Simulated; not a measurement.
## SrCd2P2 (P-3m1): Sr_Cd, q = +1

Wanted: the geometry of Sr_Cd at charge +1 in SrCd2P2 (P-3m1), and the states that it brings. We take a cell of 40 host atoms with 1 Cd taken out and 1 Sr put in.

Method: plane-wave PAW DFT, PBEsol and LDA; relaxation and single points of a defect supercell at fixed charge in a uniform background.

## 1. Starting point

The cell holds 40 atoms: 9 Sr, 15 Cd and 16 P. Cell: a = 8.618 Å, b = 8.618 Å, c = 14.368 Å, α = 90.0°, β = 90.0°, γ = 120.0°. It derives from SrCd2P2 (space group P-3m1). Nearest the centre at fractional (0.333, 0.667, 0.682): Sr18 at 0.00 Å, P10 at 2.62 Å, P40 at 2.62 Å, P20 at 2.62 Å, P19 at 2.75 Å, Cd7 at 3.16 Å, Cd37 at 3.16 Å, Cd17 at 3.16 Å. The cell carries charge +1.

Structure file:

```xyz
40
Lattice="8.6185 0.0000 0.0000 -4.3092 7.4638 0.0000 0.0000 0.0000 14.3685" Properties=species:S:1:pos:R:3 pbc="T T T"
Sr    0.0000    0.0000    0.0000
Cd    0.0000    2.4879    4.5631
Cd    2.1546    1.2440    2.6212
P     2.1546    1.2440    5.3699
P     0.0000    2.4879    1.8143
Sr    0.0000    0.0000    7.1842
Cd    0.0000    2.4879   11.7473
Cd    2.1546    1.2440    9.8054
P     2.1546    1.2440   12.5542
P     0.0000    2.4879    8.9986
Sr   -2.1546    3.7319    0.0000
Cd   -2.1546    6.2199    4.5631
Cd    0.0000    4.9759    2.6212
P     0.0000    4.9759    5.3699
P    -2.1546    6.2199    1.8143
Sr   -2.1546    3.7319    7.1842
Cd   -2.1546    6.2199   11.7473
Sr    0.0000    4.9759    9.8054
P     0.0000    4.9759   12.5542
P    -2.1546    6.2199    8.9986
Sr    4.3092    0.0000    0.0000
Cd    4.3092    2.4879    4.5631
Cd    6.4639    1.2440    2.6212
P     6.4639    1.2440    5.3699
P     4.3092    2.4879    1.8143
Sr    4.3092    0.0000    7.1842
Cd    4.3092    2.4879   11.7473
Cd    6.4639    1.2440    9.8054
P     6.4639    1.2440   12.5542
P     4.3092    2.4879    8.9986
Sr    2.1546    3.7319    0.0000
Cd    2.1546    6.2199    4.5631
Cd    4.3092    4.9759    2.6212
P     4.3092    4.9759    5.3699
P     2.1546    6.2199    1.8143
Sr    2.1546    3.7319    7.1842
Cd    2.1546    6.2199   11.7473
Cd    4.3092    4.9759    9.8054
P     4.3092    4.9759   12.5542
P     2.1546    6.2199    8.9986
```

Screening for the image-charge correction: ε∞ = (12.07, 12.07, 10.95), ε0 = (18.72, 18.72, 23.61), computed on the host (DFPT, PBEsol).

The cell's shortest repeat is 8.6 Å.

Spin is on, and the cell's moment is fixed at 1 μB.

## 2. Relaxing the atoms, PBEsol

Each atom starts 0.05 Å or so off its site in a random direction: a symmetric start keeps its symmetry, and would miss off-centre moves and Jahn–Teller distortions. Forces are taken at one point at (¼, ¼, ¼). The cell holds 1 electron fewer than the neutral one, with a uniform background that keeps it neutral on the whole. The electron count is odd, so at least one spin is unpaired; this run locks the moment at 1 μB.

The input, qp1_M1.relax/input.yaml:

```yaml
crystal:
  lattice:
    - [4.30924415, 0.0, 0.0]
    - [-2.15462207, 3.7319149, 0.0]
    - [0.0, 0.0, 7.18424643]
  atoms:
    - { symbol: Sr, position: [0.0, 0.0, 0.0] }
    - { symbol: Cd, position: [0.33333333, 0.66666667, 0.63515045] }
    - { symbol: Cd, position: [0.66666667, 0.33333333, 0.36484955] }
    - { symbol: P, position: [0.66666667, 0.33333333, 0.74745951] }
    - { symbol: P, position: [0.33333333, 0.66666667, 0.25254049] }
  supercell: [2, 2, 2]
  defects: [{ substitution: { at: 17, symbol: Sr } }]
total_charge: 1
basis:
  ecutwfc: 420
  xc_grid: 2
hamiltonian:
  xc: pbesol
kpoints:
  mp_grid: { grid: [1, 1, 1], shift: [0.25, 0.25, 0.25] }
magnetization:
  spin_polarized: true
  initial_magnetization: 1
  spin_locking: { lock_magnetization: hard }
scf:
  occupations: { method: fixed }
  max_iter: 60
output:
  forces: true
  charged_corrections:
    epsilon: [12.07, 12.07, 10.95]
    static_epsilon: [18.72, 18.72, 23.61]
relax:
  f_tol: 0.01
  max_steps: 80
  random_displacement: { amplitude: 0.05, seed: 9794 }
checkpoint:
  write: "../qp1_M1.relax.run"
  compress: false
  write_wavefunctions: true
  write_every: 100000
```

On the command line:

```
> dft run input.yaml --threads 4 --pin off --max-ram 6594MiB --backend cpu --events-out ev --progress --plain --runs-dir out
```

Numbers of over 12 decimals in the logs are rounded to 6 here.

What it wrote:

```text
[... repeated set-up lines and file paths are left out, and long positions are rounded to six places ...]
Engine: dft, x86_64-unknown-linux-gnu
Pseudopotentials: kind: paw
Pseudopotential: Sr, paw, valence charge 10, recommended cutoff 420 eV (normal), Sr.paw
Pseudopotential: Cd, paw, valence charge 20, recommended cutoff 420 eV (normal), Cd.paw
Pseudopotential: P, paw, valence charge 5, recommended cutoff 420 eV (normal), P.paw
Functional definition: PBEsol
  exchange = pbesol_x
  correlation = pbesol_c
Crystal: 40 atoms, lattice volume = 924.281 Å³
Basis set: ecut = 420 eV, 18007 PW (Γ), exchange–correlation on 120×120×200 points (8 copies of the dense FFT grid, shifted against one another)
Bands: 282, of which v1, the nominal top of the filled ones, is band 235 counted from 1 (234 counted from 0)
Symmetry: 1 space group operations
k-points: 1
Non-local potential: Sr, projectors of the file, l = 0: 3, l = 1: 2, l = 2: 2
Non-local potential: Cd, projectors of the file, l = 0: 3, l = 1: 2, l = 2: 2, l = 3: 1
Non-local potential: P, projectors of the file, l = 0: 2, l = 1: 2, l = 2: 2
PAW form: soft (Blöchl's): semilocal exchange-correlation on the pseudo side does not see the compensation charge
PAW frozen core: Sr, regenerated for the run's functional, and the local potential with it (the file was generated under x = pbe(κ = 0.804, μ = 0.219515), c = pbe(β = 0.066725))
PAW frozen core: Cd, regenerated for the run's functional, and the local potential with it (the file was generated under x = pbe(κ = 0.804, μ = 0.219515), c = pbe(β = 0.066725))
PAW frozen core: P, regenerated for the run's functional, and the local potential with it (the file was generated under x = pbe(κ = 0.804, μ = 0.219515), c = pbe(β = 0.066725))
PAW one-centre angular grid: Sr, 110 points (default); XC on 64 Gauss nodes
PAW one-centre angular grid: Cd, 590 points (default); XC on 64 Gauss nodes
PAW one-centre angular grid: P, 110 points (default); XC on 64 Gauss nodes
Initial density: superposition of atomic densities (chi_scale 0.1, normalization cell, long waves kept (reshape's long-wave potential 0.41 eV rms))
Starting moments: Σ|m| = 1 μB on 40 of 40 sites
Initial wavefunctions: pseudopotential atomic-orbital guess
Functional: x = pbesol(κ = 0.804, μ = 0.123457), c = pbesol(β = 0.046)
SCF iter   1: F=—  HF=-166092.932547 eV  |F-HF|=—  |Δ(HF+E_count)|=         —  Δρ=2.36e-2 (↑2.36e-2 ↓2.30e-2)  dr2=1.15e2  dr2_m=1.33e-2  M=1.000 μB ∫|m|=1.008 μB  β_m=0.30  ethr=3.10e-3  ⟨swp⟩=8.0  Hψ=1954  notcnv=0  defer=90
preconditioner: auto → Resta (q_TF=auto, 2.437 Å⁻¹)  ε∞=5.4  [insulator: Δε(μ)=0.254 eV  Ē_g=10.641 eV  n_scr=244 (ndim 8)  ℏωp=22.2 eV  f_vac=0.002  ε∞_Penn≈5.4]
spin=Collinear: Resta preconditioning applied to the charge; magnetization (m = ρ↑ − ρ↓) channel mixes plain (no charge-response kernel on spin).
SCF iter   2: F=—  HF=-166077.451749 eV  |F-HF|=—  |Δ(HF+E_count)|=    1.55e1  Δρ=1.38e-2 (↑1.38e-2 ↓1.36e-2)  dr2=3.66e1  dr2_m=7.56e-3  M=1.000 μB ∫|m|=1.016 μB  β_m=0.49  ethr=3.10e-3  ⟨swp⟩=4.0  Hψ=843  notcnv=0  defer=89
SCF iter   3: F=—  HF=-166069.025411 eV  |F-HF|=—  |Δ(HF+E_count)|=    8.43e0  Δρ=4.66e-3 (↑4.66e-3 ↓4.65e-3)  dr2=1.70e0  dr2_m=1.22e-3  M=1.000 μB ∫|m|=1.055 μB  β_m=0.60  ethr=3.10e-3  ⟨swp⟩=5.5  Hψ=1093  notcnv=0  defer=88
SCF iter   4: F=—  HF=-166068.579229 eV  |F-HF|=—  |Δ(HF+E_count)|=   4.46e-1  Δρ=1.85e-3 (↑1.73e-3 ↓1.85e-3)  dr2=1.99e-1  dr2_m=1.03e-3  M=1.000 μB ∫|m|=1.078 μB  β_m=0.74  ethr=3.61e-4  ⟨swp⟩=5.0  Hψ=737  notcnv=0  defer=91
SCF iter   5: F=—  HF=-166068.556797 eV  |F-HF|=—  |Δ(HF+E_count)|=   2.24e-2  Δρ=7.47e-4 (↑7.38e-4 ↓7.47e-4)  dr2=3.48e-2  dr2_m=3.90e-5  M=1.000 μB ∫|m|=1.084 μB  β_m=0.72  ethr=4.25e-5  ⟨swp⟩=4.5  Hψ=787  notcnv=0  defer=91
SCF iter   6: F=—  HF=-166068.554085 eV  |F-HF|=—  |Δ(HF+E_count)|=   2.71e-3  Δρ=2.56e-4 (↑2.42e-4 ↓2.56e-4)  dr2=5.67e-3  dr2_m=1.31e-5  M=1.000 μB ∫|m|=1.087 μB  β_m=0.86  ethr=7.42e-6  ⟨swp⟩=5.0  Hψ=739  notcnv=0  defer=91
SCF iter   7: F=—  HF=-166068.555025 eV  |F-HF|=—  |Δ(HF+E_count)|=   9.41e-4  Δρ=1.27e-4 (↑1.14e-4 ↓1.27e-4)  dr2=2.08e-3  dr2_m=2.20e-6  M=1.000 μB ∫|m|=1.087 μB  β_m=0.82  ethr=1.21e-6  ⟨swp⟩=4.0  Hψ=706  notcnv=0  defer=91
SCF iter   8: F=—  HF=-166068.553441 eV  |F-HF|=—  |Δ(HF+E_count)|=   1.58e-3  Δρ=4.04e-5 (↑3.85e-5 ↓4.04e-5)  dr2=1.19e-4  dr2_m=3.67e-7  M=1.000 μB ∫|m|=1.087 μB  β_m=0.88  ethr=4.43e-7  ⟨swp⟩=2.0  Hψ=637  notcnv=0  defer=90
SCF iter   9: F=—  HF=-166068.553484 eV  |F-HF|=—  |Δ(HF+E_count)|=   4.29e-5  Δρ=1.21e-5 (↑1.17e-5 ↓1.21e-5)  dr2=1.09e-5  dr2_m=1.55e-8  M=1.000 μB ∫|m|=1.087 μB  β_m=0.94  ethr=2.53e-8  ⟨swp⟩=3.0  Hψ=762  notcnv=0  defer=90
SCF iter  10: F=-166068.553488 eV  HF=-166068.553489 eV  |F-HF|=5.53e-7  |Δ(HF+E_count)|=   5.02e-6  Δρ=4.88e-6 (↑4.49e-6 ↓4.88e-6)  dr2=1.67e-6  dr2_m=4.68e-9  M=1.000 μB ∫|m|=1.087 μB  ethr=5.33e-10  ⟨swp⟩=5.0  Hψ=1522  notcnv=0
SCF 1 converged in 10 iterations: F = -166068.553488 eV  dr2 = 1.67e-6
  greatest PAW one-centre occupation: 1.000 electrons in one spin orbital (limit 2), on the Cd atom at site 36 (counted from 0), in its partial waves of l = 0
relax step   1: F+E_penalty+E_count = -166068.55348812 eV  Δ(F+E_penalty+E_count) = +0.000e0 eV  max|allowed force component| = 1.382e0 eV/Å  Δτ_max = 0.0000 Å  (10 SCF iters, dr2 threshold 2.50e-6 eV, accepted)
[... the SCF cycles and remarks between the steps are left out from here to the last step ...]
relax step   2: F+E_penalty+E_count = -166069.19678200 eV  Δ(F+E_penalty+E_count) = -6.433e-1 eV  max|allowed force component| = 6.680e-1 eV/Å  Δτ_max = 0.1949 Å  (6 SCF iters, dr2 threshold 1.00e-4 eV, accepted)
relax step   3: F+E_penalty+E_count = -166069.16993379 eV  Δ(F+E_penalty+E_count) = +2.685e-2 eV  max|allowed force component| = 2.869e-1 eV/Å  Δτ_max = 0.1456 Å  (6 SCF iters, dr2 threshold 2.79e-5 eV, rejected (line search))
relax step   4: F+E_penalty+E_count = -166069.28816744 eV  Δ(F+E_penalty+E_count) = -9.139e-2 eV  max|allowed force component| = 4.205e-2 eV/Å  Δτ_max = 0.0719 Å  (8 SCF iters, accepted)
relax step   5: F+E_penalty+E_count = -166069.28943748 eV  Δ(F+E_penalty+E_count) = -1.270e-3 eV  max|allowed force component| = 1.794e-2 eV/Å  Δτ_max = 0.0126 Å  (6 SCF iters, dr2 threshold 1.11e-7 eV, accepted)
SCF iter   1: F=—  HF=-166069.291567 eV  |F-HF|=—  |Δ(HF+E_count)|=         —  Δρ=7.28e-5 (↑7.19e-5 ↓7.28e-5)  dr2=3.62e-4  dr2_m=1.20e-6  M=1.000 μB ∫|m|=1.090 μB  β_m=0.30  ethr=1.58e-6  ⟨swp⟩=6.0  Hψ=1181  notcnv=0  defer=91
[...]
NSCF: frozen V_eff on 1 k-points
the band table was solved once a step of the walk had ended and its energy, with any forces and stress, was formed, with the checks that follow a solve (2401 applications of the Hamiltonian). They found nothing against the state; [...]
SCF converged after 6 iterations
Stability checked in part: among states of this total moment the steps that led to this state did not find it unstable. No probe was made; neither looks for a lower state of another moment (fixed_total_moment; see scf.lower_state_search)
Magnetization: 1.0000 μB (235.0000 up, 234.0000 down)
Absolute magnetization: 1.0915 μB (∫|ρ↑−ρ↓|, with the PAW one-centre terms)
Spin contamination: 0.0008 ħ² per cell (⟨S²⟩ above its minimum at these occupations)
Per-site moments (μB) at R_I (Å): [(0.00245085, 1.273040), (0.00421213, 1.065415), (0.0043471, 1.063831), [... 37 left out ...]
Free energy (F): -166069.289855 eV
Harris-Foulkes:  -166069.289855 eV  (|F-HF|=1.66e-9)
Internal energy: -166069.289855 eV  (E = F + TS)
E sigma→0 (E₀):  -166069.289855 eV
Fermi energy:    9.268204 (↑ 9.268204, ↓ 9.079845) eV
--- Per-component energies (eV) ---
  E_band       = -7546.614617
  E_kinetic    = 10898.237171
  E_local      = -67870.159850  (includes V_loc(G=0)·N_el)
  E_nonlocal   = 2909.955731
  E_hartree    = 30415.315176
  E_xc         = -5161.332101
  E_vxc        = -5752.242355  (∫ρ·V_xc dr)
  E_paw        = -92857.312185  (= ΣΔE_a)
  E_vpaw       = -8563.034660  (= ΣTr[D̂ρ^β])
  E_aug_tail   = 0.000216  (compensation charges beyond the density's cutoff)
  E_ewald      = -44411.070073
  E_core_change = 7.076059  (= ΣΔE_core)
  E_smearing   = -0.000000  (= −TS)
  E_closure    = -0.000000  (closes the sum)
  E_deformation_potential = 15.995351  (in the stress; not in F)
  Σ components = -166069.289855   (vs F -166069.289855, Δ=0.00e0)
--- Forces (eV/Å), atoms counted from 1 ---
  atom   1  Sr    -0.00155543     0.00163655     0.00171365
  atom   2  Cd    -0.00345715    -0.00017396    -0.00108107
  atom   3  Cd     0.00041458     0.00104619     0.00114771
  atom   4  P      0.00179958    -0.00177056    -0.00206256
  atom   5  P      0.00199643    -0.00171079    -0.00009952
  atom   6  Sr    -0.00025097    -0.00051267    -0.00173760
  atom   7  Cd    -0.00033444    -0.00014176     0.00260708
  atom   8  Cd    -0.00005502    -0.00143310     0.00399402
  atom   9  P      0.00210812    -0.00196974    -0.00515469
  atom  10  P      0.00150102     0.00226926     0.00244955
  atom  11  Sr     0.00098849     0.00028138    -0.00127799
  atom  12  Cd    -0.00035513     0.00008139    -0.00176354
  atom  13  Cd     0.00094613    -0.00193722    -0.00005240
  atom  14  P     -0.00032362     0.00158904     0.00016843
  atom  15  P     -0.00208416     0.00080402    -0.00017844
  atom  16  Sr    -0.00026091    -0.00144661     0.00019075
  atom  17  Cd     0.00137733    -0.00011158     0.00199191
  atom  18  Sr    -0.00249982    -0.00117878    -0.00043103
  atom  19  P     -0.00312221    -0.00121497     0.00476562
  atom  20  P     -0.00382520     0.00214777    -0.00498550
  atom  21  Sr    -0.00064582    -0.00031694     0.00014772
  atom  22  Cd    -0.00291062    -0.00208871    -0.00097471
  atom  23  Cd    -0.00087597    -0.00011474     0.00150783
  atom  24  P      0.00184941     0.00196317     0.00010408
  atom  25  P     -0.00070895     0.00036088     0.00318433
  atom  26  Sr    -0.00130584     0.00155686     0.00063290
  atom  27  Cd     0.00067468    -0.00062261    -0.00557766
  atom  28  Cd     0.00219677    -0.00246129    -0.00282248
  atom  29  P      0.00008375     0.00053988     0.00433501
  atom  30  P     -0.00267857     0.00244841     0.00165680
  atom  31  Sr    -0.00192126    -0.00066790    -0.00314324
  atom  32  Cd    -0.00117485    -0.00195914    -0.00068039
  atom  33  Cd     0.00162263    -0.00016530     0.00226145
  atom  34  P      0.00117152     0.00351519    -0.00002749
  atom  35  P      0.00073006     0.00168754    -0.00014218
  atom  36  Sr    -0.00046263    -0.00041997     0.00329764
  atom  37  Cd     0.00062285    -0.00114844    -0.00359637
  atom  38  Cd     0.00409314     0.00092489     0.00084378
  atom  39  P      0.00293467     0.00004126    -0.00318899
  atom  40  P      0.00369406     0.00068566     0.00201291
  max |Σ_I F_I| component: 3.53e-5 eV/Å
--- Charged-cell corrections in eV (Makov–Payne, q = +1.000 e, ε = [18.720, 18.720, 23.610]) ---
  F (periodic)     = -166069.289855  (uncorrected; the corrections below are reported, never added to it)
  E_corr1          = +0.096087  (monopole, q²α_M/2ε̄L, of the cell on which ε is isotropic)
  F Makov-Payne    = -166069.193769  (F + E_corr1; no measured alignment; for a localised charge, not one spread in a band: unchecked)
  no potential alignment in this run, which stands beside a crystal: run the host's input off dft write-host-input, and read the two finished runs by dft place-levels (neither reads a slab, a wire or a sheet, whose cell leaves a vacuum)
--- Band table (eV) ---
  k-point 0 ↑: bands = ["-92.6718", "-92.6151", "-92.6116", "-92.6040", [... 274 left out ...] "14.3917", "14.4068", "14.5304", "14.5743"]
  k-point 0 ↓: bands = ["-92.6693", "-92.6127", "-92.6091", "-92.6008", [... 274 left out ...] "14.4073", "14.4240", "14.5437", "14.5940"]
--- Relaxed structure (6 steps of the walk, 5 accepted, 0 SCFs on fresh bases) ---
  F+E_penalty+E_count = -166069.28985526 eV   max|allowed force component| = 5.579e-3 eV/Å
  atoms:
    - { symbol: Sr, position: [0.000780, 0.000730, 0.001953] }
    - { symbol: Cd, position: [0.165657, 0.336665, 0.318728] }
    - { symbol: Cd, position: [0.335803, 0.164989, 0.180227] }
    - { symbol: P, position: [0.333913, 0.167160, 0.369201] }
    - { symbol: P, position: [0.168034, 0.334973, 0.129704] }
    - { symbol: Sr, position: [-0.003312, 0.003247, 0.497379] }
    - { symbol: Cd, position: [0.165530, 0.329273, 0.820965] }
    - { symbol: Cd, position: [0.337648, 0.169083, 0.681564] }
    - { symbol: P, position: [0.338051, 0.168938, 0.873894] }
    - { symbol: P, position: [0.162134, 0.319807, 0.622734] }
    - { symbol: Sr, position: [0.000622, 0.499336, 0.001506] }
    - { symbol: Cd, position: [0.164498, 0.835733, 0.318953] }
    - { symbol: Cd, position: [0.335765, 0.666222, 0.181230] }
    - { symbol: P, position: [0.333256, 0.667105, 0.372082] }
    - { symbol: P, position: [0.167350, 0.833865, 0.128968] }
    - { symbol: Sr, position: [-0.004967, 0.499402, 0.496542] }
    - { symbol: Cd, position: [0.160093, 0.841582, 0.824294] }
    - { symbol: Sr, position: [0.326210, 0.673428, 0.687384] }
    - { symbol: P, position: [0.334857, 0.665660, 0.881337] }
    - { symbol: P, position: [0.153713, 0.848884, 0.622893] }
    - { symbol: Sr, position: [0.501995, 0.000615, 0.001544] }
    - { symbol: Cd, position: [0.664502, 0.335740, 0.316479] }
    - { symbol: Cd, position: [0.836460, 0.165736, 0.180474] }
    - { symbol: P, position: [0.833135, 0.168138, 0.369330] }
    - { symbol: P, position: [0.667599, 0.334005, 0.127969] }
    - { symbol: Sr, position: [0.502070, 0.006059, 0.496714] }
    - { symbol: Cd, position: [0.667820, 0.334004, 0.819328] }
    - { symbol: Cd, position: [0.835827, 0.164745, 0.680346] }
    - { symbol: P, position: [0.835337, 0.165391, 0.872541] }
    - { symbol: P, position: [0.667835, 0.333907, 0.628540] }
    - { symbol: Sr, position: [0.501323, 0.500118, 0.002605] }
    - { symbol: Cd, position: [0.663972, 0.835660, 0.319123] }
    - { symbol: Cd, position: [0.836228, 0.665376, 0.180369] }
    - { symbol: P, position: [0.832580, 0.665974, 0.369166] }
    - { symbol: P, position: [0.667424, 0.834243, 0.129886] }
    - { symbol: Sr, position: [0.502342, 0.497113, 0.497232] }
    - { symbol: Cd, position: [0.671394, 0.835317, 0.820522] }
    - { symbol: Cd, position: [0.833087, 0.664602, 0.681068] }
    - { symbol: P, position: [0.832575, 0.663723, 0.873736] }
    - { symbol: P, position: [0.679574, 0.837619, 0.622873] }
```

Run time: 73 s. Hardware: 4 threads of Intel Xeon Platinum 8488C (Sapphire Rapids), shared host; peak memory 2.9 GiB.

Step by step:

```tsv
step	energy less that of the first step (eV)	largest force component (eV/Å)
1	0.0000	1.3821
2	-0.6433	0.6680
3	-0.6164	0.2869
4	-0.7347	0.0421
5	-0.7359	0.0179
6	-0.7364	0.0056
```

Relaxation step 3 was tried and not accepted.

The atoms that moved most (Å, from the sites as typed, ahead of the random displacement, the mean shift of all atoms taken out):

```tsv
atom	dx	dy	dz	length
P20	-0.177	0.110	-0.049	0.214
Cd17	-0.090	0.055	0.096	0.143
Sr18	-0.089	0.044	0.071	0.122
P10	0.021	-0.107	-0.051	0.121
P19	0.019	-0.014	0.109	0.111
P40	0.095	0.026	-0.049	0.110
P34	-0.002	-0.012	-0.066	0.067
P4	0.005	-0.003	-0.066	0.066
```

The relaxed structure:

```xyz
40
Lattice="8.6185 0.0000 0.0000 -4.3092 7.4638 0.0000 0.0000 0.0000 14.3685" Properties=species:S:1:pos:R:3 pbc="T T T"
Sr    0.0036    0.0055    0.0281
Cd   -0.0231    2.5128    4.5796
Cd    2.1831    1.2315    2.5896
P     2.1575    1.2477    5.3049
P     0.0047    2.5002    1.8637
Sr   -0.0425    0.0242    7.1466
Cd    0.0077    2.4576   11.7960
Cd    2.1814    1.2620    9.7930
P     2.1855    1.2609   12.5565
P     0.0192    2.3870    8.9478
Sr   -2.1464    3.7270    0.0216
Cd   -2.1837    6.2378    4.5829
Cd    0.0229    4.9726    2.6040
P    -0.0026    4.9792    5.3463
P    -2.1510    6.2238    1.8531
Sr   -2.1948    3.7275    7.1346
Cd   -2.2468    6.2814   11.8439
Sr   -0.0905    5.0264    9.8767
P     0.0175    4.9684   12.6635
P    -2.3333    6.3359    8.9500
Sr    4.3238    0.0046    0.0222
Cd    4.2802    2.5059    4.5473
Cd    6.4948    1.2370    2.5931
P     6.4558    1.2550    5.3067
P     4.3144    2.4930    1.8387
Sr    4.3010    0.0452    7.1370
Cd    4.3163    2.4930   11.7725
Cd    6.4936    1.2296    9.7756
P     6.4866    1.2344   12.5371
P     4.3168    2.4922    9.0312
Sr    2.1655    3.7328    0.0374
Cd    2.1214    6.2372    4.5853
Cd    4.3398    4.9663    2.5916
P     4.3057    4.9707    5.3044
P     2.1572    6.2266    1.8663
Sr    2.1872    3.7104    7.1445
Cd    2.1868    6.2347   11.7897
Cd    4.3160    4.9605    9.7859
P     4.3154    4.9539   12.5543
P     2.2474    6.2518    8.9497
```

The largest force component ends at 0.0056 eV/Å, within the tolerance of 0.01 eV/Å. The energy fell by 0.74 eV, counted from the randomly displaced start.

Neighbours of Sr18 at the end:

```tsv
atom	distance (Å)
P20	2.757
P19	2.790
P40	2.798
P10	2.800
Cd17	3.177
Cd7	3.208
Cd37	3.210
Sr16	3.692
Sr26	3.698
```

(Continued in part 2 of 2.)

[Logs are printed without paths, hosts, clocks, repeated set-up lines and the standing remarks that a program may print on its own settings, such as how far it seeks lower states.]

[Hosts, paths, dates, database ids (printed as entryN), source tags and the programs' standing remarks are cut or masked in the printed files.]

[A defect's name tells the site on which it was built; relaxed atoms can leave that site.]

[For some hosts the program warned that the k-mesh of the response run may be too coarse for force constants and the static dielectric constant; such warnings are not shown here.]
